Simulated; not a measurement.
# Monolayer ZrSiTe: surface electronic structure, part 2 of 3

Wanted: the bands by layer, the work function or ionisation potential, and valence spectra of monolayer ZrSiTe. Spin–orbit coupling is left out of the bands unless a step names it.

DFT, LDA, plane-wave PAW, default files, scalar-relativistic.

So far, work function, upper face (eV): step 3 (relaxation) 4.91. Also gap on the k-mesh (eV): step 2 (the crystal that the slab is cut from) 0.149.

### Step 4. Layer-resolved bands, DOS and potential (continued)

Peaks of A(k,E) at the labelled points: for each region the eleven nearest the zero at most, each over 6 % of that point's highest, and the highest may be left out; weight and spread sum the levels within three half widths or 0.3 eV, so near peaks share levels. Peaks of the spectral function, the first 40 of 64 rows:

```
point  weight on  E (eV)  A (1/eV)  weight near the peak  rms spread of levels (eV)
    M      total      -7     3.272                     2                          0
    M      total   -5.28      3.45                     2                          0
    M      total   -4.18     6.452                     4                      0.023
    M      total   -2.22     3.675                     4                       0.27
    M      total    -1.7     3.648                     4                       0.27
    M      total    1.46     3.302                     2                          0
    M      total    3.16     3.654                     2                          0
    M        top      -7     0.307                 0.177                          0
    M        top   -5.28     0.401                  0.18                          0
    M        top   -4.18     3.145                 1.983                      0.023
    M        top   -2.22      1.57                 1.439                      0.262
    M        top    -1.7     1.078                 1.439                      0.262
    M        top    1.46       1.4                 0.847                          0
    M        top    3.16      1.74                 0.963                          0
    M     middle      -7     2.656                 1.645                          0
    M     middle    -5.3     2.647                 1.639                          0
    M     middle   -1.68     1.496                 1.119                      0.212
    M     middle    1.46     0.501                 0.304                          0
    M     middle    3.18     0.173                 0.075                          0
    Γ      total   -4.84     1.725                     1                          0
    Γ      total   -3.62     2.126                     2                      0.222
    Γ      total    -3.2     2.369                     4                      0.431
    Γ      total   -2.62     3.767                     3                      0.274
    Γ      total    -1.7     3.344                     4                       0.27
    Γ      total    -1.3     4.612                     5                      0.274
    Γ      total   -0.98     4.327                     4                      0.176
    Γ      total    1.14     3.277                     2                      0.084
    Γ      total    1.98     6.681                     5                      0.114
    Γ        top   -4.84      0.66                 0.384                          0
    Γ        top   -3.64     0.904                 0.748                      0.214
    Γ        top   -3.22     0.685                 0.748                      0.214
    Γ        top   -2.62     0.693                  0.57                       0.29
    Γ        top    -1.3     2.099                  2.14                      0.249
    Γ        top   -0.98     1.915                 1.859                      0.176
    Γ        top    1.14     1.054                 0.592                      0.084
    Γ        top    1.96     2.847                 2.189                      0.117
    Γ     middle   -4.84     0.404                  0.23                          0
    Γ     middle   -3.18     1.008                 1.907                      0.284
    Γ     middle   -2.62     2.379                 1.857                      0.249
    Γ     middle    -1.7     0.944                  0.62                      0.161
```

The DOS has structure finer than the step of the table below, so its rows give means over 2 eV, whole bins alone (the curve runs from -28.9 to 3.27 eV). Peaks (eV: height): total -27.0: 43.7, -2.0: 7.88, 2.9: 8.82; Te 5p -3.4: 2.98, -2.9: 3.13, -2.0: 3.75, -1.2: 2.67; Zr 4d -1.5: 3.10, 0.1: 2.26, 1.3: 2.86, 2.9: 6.34; Si 3p -4.6: 1.45, -2.8: 1.62, -2.1: 1.65, -1.6: 2.40; Te 5s -11.6: 1.78, -11.0: 3.95.

* holds the states left over by the projection beside any projected weight of its own. The DOS by E, zero at the Fermi level; means over each step; 7 of 10 lines; values in states/eV/cell:

```
E (eV)  total    Te 5p    Zr 4d   Si 3p    Te 5s    Si 3s    Zr 5s
   -26   3.18   0.0197  0.00255  0.0252  0.00355  0.00449  0.00276
   -24      0        0        0       0        0        0        0
   -22      0        0        0       0        0        0        0
   -20      0        0        0       0        0        0        0
   -18      0        0        0       0        0        0        0
   -16      0        0        0       0        0        0        0
   -14      0        0        0       0        0        0        0
   -12   1.43   0.0214   0.0733  0.0253     1.08   0.0241    0.192
   -10   1.21   0.0130    0.126   0.120    0.537    0.359   0.0393
    -8  0.785  0.00764    0.103   0.228  0.00356    0.400   0.0317
    -6  0.668   0.0924    0.117   0.197  0.00244    0.224   0.0275
    -4   3.60     1.74    0.766   0.642   0.0584    0.150    0.178
    -2   5.59     2.18     1.79    1.33   0.0550   0.0635   0.0599
     0   1.90    0.326     1.10   0.320   0.0175   0.0401   0.0118
     2   4.64    0.586     2.92   0.449   0.0513    0.200   0.0836
```

Simulated valence spectra by photon energy, shown to 13 eV, since a deeper line would dwarf them at some energies; the 100 % can be that line's tail at the edge; this run's widths, added to any smearing of the DOS itself: Gaussian 0.35 eV, Lorentzian 0.1 eV plus 0.05 an eV of depth. Table of intensity by binding energy, zero at the Fermi level; values in % of the maximum within 13 eV:

```
binding energy (eV)  21.2 eV  150 eV  600 eV  1486.7 eV  8047.8 eV
               -1.0     1.10    1.31    1.42       1.62       1.05
               -0.5     2.03    2.22    2.36       2.53       1.53
                0.0     14.1    13.1    13.7       12.5       5.60
                0.5     25.9    27.1    26.9       26.1       13.4
                1.0     60.6    61.0    62.9       65.2       38.2
                1.5     98.0    99.2    98.3       94.1       48.0
                2.0     82.8    84.4    89.0       98.7       64.3
                2.5     61.7    64.8    67.7       76.7       51.3
                3.0     53.8    57.0    60.8       72.2       50.8
                3.5     50.6    51.1    57.2       68.5       48.9
                4.0     37.2    39.5    44.2       55.5       42.0
                4.5     38.0    46.9    48.0       59.0       44.9
                5.0     22.2    28.9    28.7       35.3       27.2
                5.5     8.47    15.4    13.1       14.4       9.52
                6.0     5.98    14.0    11.1       11.6       6.58
                6.5     3.99    10.3    8.46       9.11       5.40
                7.0     5.86    17.8    13.7       14.4       7.94
                7.5     5.02    16.5    12.6       13.3       7.72
                8.0     3.77    13.6    10.4       11.3       7.22
                8.5     3.97    15.7    11.8       13.0       8.80
                9.0     3.37    14.3    11.2       12.9       10.1
                9.5     3.55    16.3    13.2       16.0       14.3
               10.0     3.61    18.2    16.0       21.1       23.2
               10.5     5.11    25.7    25.7       37.7       51.7
               11.0     6.41    37.9    40.9       63.9       97.6
               11.5        -    29.5    31.9       51.2       79.6
               12.0        -    16.3    17.6       28.5       43.9
               12.5        -    7.01    7.65       12.2       18.0
```

Maxima picked by a test of local sharpness, so broad peaks and shoulders can be missing; peaks within 0.45 eV of a curve's cut are left out. Valence peaks, by row:

```
photon energy (eV)  binding energy (eV)  height (% of the maximum within 13 eV)  main shell  its share (%)
              21.2                 7.15                                   5.977       Zr 4d          83.84
              21.2                  4.5                                   38.07       Zr 4d          59.19
              21.2                  3.4                                   52.28       Zr 4d          63.78
              21.2                  1.4                                     100       Zr 4d          80.94
               150                   27                                     141       Zr 4p           98.9
               150                11.05                                    38.3       Te 5s           75.5
               150                 8.45                                   15.78       Si 3s          51.15
               150                 7.25                                   18.94       Si 3s          52.47
               150                  5.8                                   16.76       Si 3s          37.71
               150                 4.55                                   47.44       Zr 4d          33.27
               150                  3.4                                   52.42       Zr 4d          44.59
               150                 1.45                                     100       Zr 4d          56.97
               600                   27                                   263.9       Zr 4p           99.5
               600                11.05                                   41.35       Te 5s          77.24
               600                 8.45                                   11.91       Si 3s          51.04
               600                  7.2                                    14.4       Si 3s          51.96
               600                 5.75                                   13.36       Zr 4d          35.59
               600                  4.5                                   48.14       Te 5p          39.98
               600                  3.4                                   58.73       Zr 4d          46.16
               600                    2                                   89.29       Zr 4d          52.93
               600                  1.4                                     100       Zr 4d          65.79
              1487                   27                                   415.9       Zr 4p          99.59
              1487                 11.1                                   64.98       Te 5s          86.11
              1487                 8.45                                   13.05       Si 3s          55.66
              1487                 7.25                                   15.01       Si 3s          59.61
              1487                  4.5                                   59.09       Te 5p          58.75
              1487                  3.4                                   70.27       Te 5p          61.61
              1487                 2.85                                   75.07       Te 5p          62.11
              1487                 2.05                                     100       Te 5p          57.61
              1487                 1.35                                   96.89       Zr 4d          47.32
              8048                   27                                   256.8       Zr 4p          99.44
              8048                 11.1                                     100       Te 5s           95.2
              8048                 7.25                                   8.375       Si 3s          61.89
              8048                  4.5                                   45.02       Te 5p          74.25
              8048                  3.4                                    49.9       Te 5p          83.53
              8048                  2.9                                    52.1       Te 5p          86.29
              8048                  2.1                                   66.71       Te 5p          83.57
              8048                  1.3                                   51.81       Te 5p          81.31
```

The planar mean, electrostatic potential oscillates, so the rows of the table below give means over windows of 2.33 Å about each position, cut where the curve ends. Its maxima inside the range that stand out by 2 % of the span (Å: eV): 7.6: -0.547, 9.9: -1.18, 12.0: -1.18, 14.3: -0.547. Its minima: 7.0: -2.09, 8.8: -12.0, 10.9: -16.0, 13.1: -12.0, 14.9: -2.09.

From the Fermi level. The planar mean, electrostatic potential by z; means over each step:

```
z (Å)  planar mean, electrostatic potential (eV)
 1.17                                       4.79
 3.50                                       4.79
 5.83                                       3.37
 8.16                                      -6.57
10.48                                      -8.02
12.82                                      -7.11
15.14                                      0.911
17.48                                       4.76
19.80                                       4.79
```

The intensity has structure finer than the step of the table below, so its rows give means over 1 eV, whole bins alone (the curve runs from -28.9 to 1.38 eV). Peaks (eV: height): Zr L-beta2 -1.7: 99.9; Si K-beta -1.6: 99.7; Si K-beta, E along x -2.2: 66.7; Si K-beta, E along y -2.2: 66.7; Si K-beta, E along z -1.5: 213.

Shapes are the site's partial DOS without matrix elements, which overweights lines from ligand s bands. Table of intensity by emission energy less the core level's binding energy, zero at the Fermi level; means over each step; values in % of the unpolarised maximum:

```
emission energy less the core level's binding energy (eV)  Zr L-beta2  Si K-beta  Si K-beta, E along x  Si K-beta, E along y  Si K-beta, E along z  Si L2,3
                                                      -28       0.368       1.50                  1.07                  1.07                  2.36    0.874
                                                      -27       0.437       2.68                  1.91                  1.91                  4.23     1.87
                                                      -26       0.418       1.49                  1.08                  1.08                  2.30    0.837
                                                      -25       0.393      0.632                 0.480                 0.480                 0.935    0.346
                                                      -24       0.401      0.372                 0.301                 0.301                 0.513    0.237
                                                      -23       0.430      0.279                 0.241                 0.241                 0.355    0.210
                                                      -22       0.474      0.245                 0.223                 0.223                 0.287    0.213
                                                      -21       0.531      0.237                 0.226                 0.226                 0.258    0.231
                                                      -20       0.604      0.245                 0.242                 0.242                 0.250    0.263
                                                      -19       0.697      0.265                 0.270                 0.270                 0.256    0.310
                                                      -18       0.818      0.299                 0.311                 0.311                 0.274    0.378
                                                      -17       0.982      0.349                 0.370                 0.370                 0.305    0.478
                                                      -16        1.21      0.422                 0.457                 0.457                 0.352    0.631
                                                      -15        1.57      0.536                 0.590                 0.590                 0.427    0.886
                                                      -14        2.19      0.734                 0.817                 0.817                 0.567     1.38
                                                      -13        3.49       1.19                  1.31                  1.31                 0.956     2.90
                                                      -12        6.47       2.69                  2.79                  2.79                  2.49     9.16
                                                      -11        10.0       5.03                  5.94                  5.94                  3.21     27.0
                                                      -10        9.81       9.48                  13.4                  13.4                  1.64     75.0
                                                       -9        9.81       13.9                  20.0                  20.0                  1.52     72.1
                                                       -8        11.5       15.4                  22.0                  22.0                  2.06     71.1
                                                       -7        14.5       16.0                  22.2                  22.2                  3.48     84.9
                                                       -6        20.2       18.6                  23.4                  23.4                  8.84     47.8
                                                       -5        34.8       38.6                  37.1                  37.1                  41.7     25.9
                                                       -4        53.8       44.0                  41.9                  41.9                  48.0     31.9
                                                       -3        74.3       62.4                  58.0                  58.0                  71.2     21.2
                                                       -2        95.3       89.2                  59.0                  59.0                   150     15.6
                                                       -1        81.1       67.0                  35.2                  35.2                   130     12.8
                                                        0        39.4       17.6                  15.6                  15.6                  20.7     4.18
```

Sums over each group's atoms; left-over states aren't shared out by site. Site centres, by row:

```
       group  element  shell  occupied states  centre of occupied part (eV)  centre up to the window's top (eV)
     layer 1       Te     5s            1.751                        -10.69                              -9.974
     layer 1       Te     5p            4.304                         -3.13                              -2.323
     layer 1       Te     4d         0.003352                        -12.13                              -6.425
     layer 2       Zr     5s           0.5366                        -7.621                              -5.498
     layer 2       Zr     4p            5.872                        -26.99                              -26.99
     layer 2       Zr     4d            3.285                        -3.115                             -0.1701
     layer 3       Si     3s            2.523                         -7.52                              -5.619
     layer 3       Si     3p            5.576                        -4.017                              -2.816
other layers       Zr     5s           0.5366                        -7.621                              -5.498
other layers       Zr     4p            5.872                        -26.99                              -26.99
other layers       Zr     4d            3.285                        -3.115                             -0.1701
other layers       Te     5s            1.751                        -10.69                              -9.974
other layers       Te     5p            4.304                         -3.13                              -2.323
other layers       Te     4d         0.003352                        -12.13                              -6.425
```

The run (SCF, states at listed k-points, fields at the nuclei and DOS, LDA, ZrSiTe, 6 atoms, k-mesh 8×8×1, cutoff 420 eV) took 23 s on 2 threads of Arm Neoverse V1, shared host.

(Part 2 of 3 ends here.)

[Logs are printed without paths, hosts, clocks, repeated set-up lines and the standing remarks that a program may print on its own settings, such as how far it seeks lower states.]

[Hosts, paths, dates, database ids (printed as entryN), source tags and the programs' standing remarks are cut or masked in the printed files.]

[Maps of the electrostatic potential energy from the program leave out the sawtooth potential of an applied field or a dipole correction, so their vacuum need not be flat; work functions include it.]
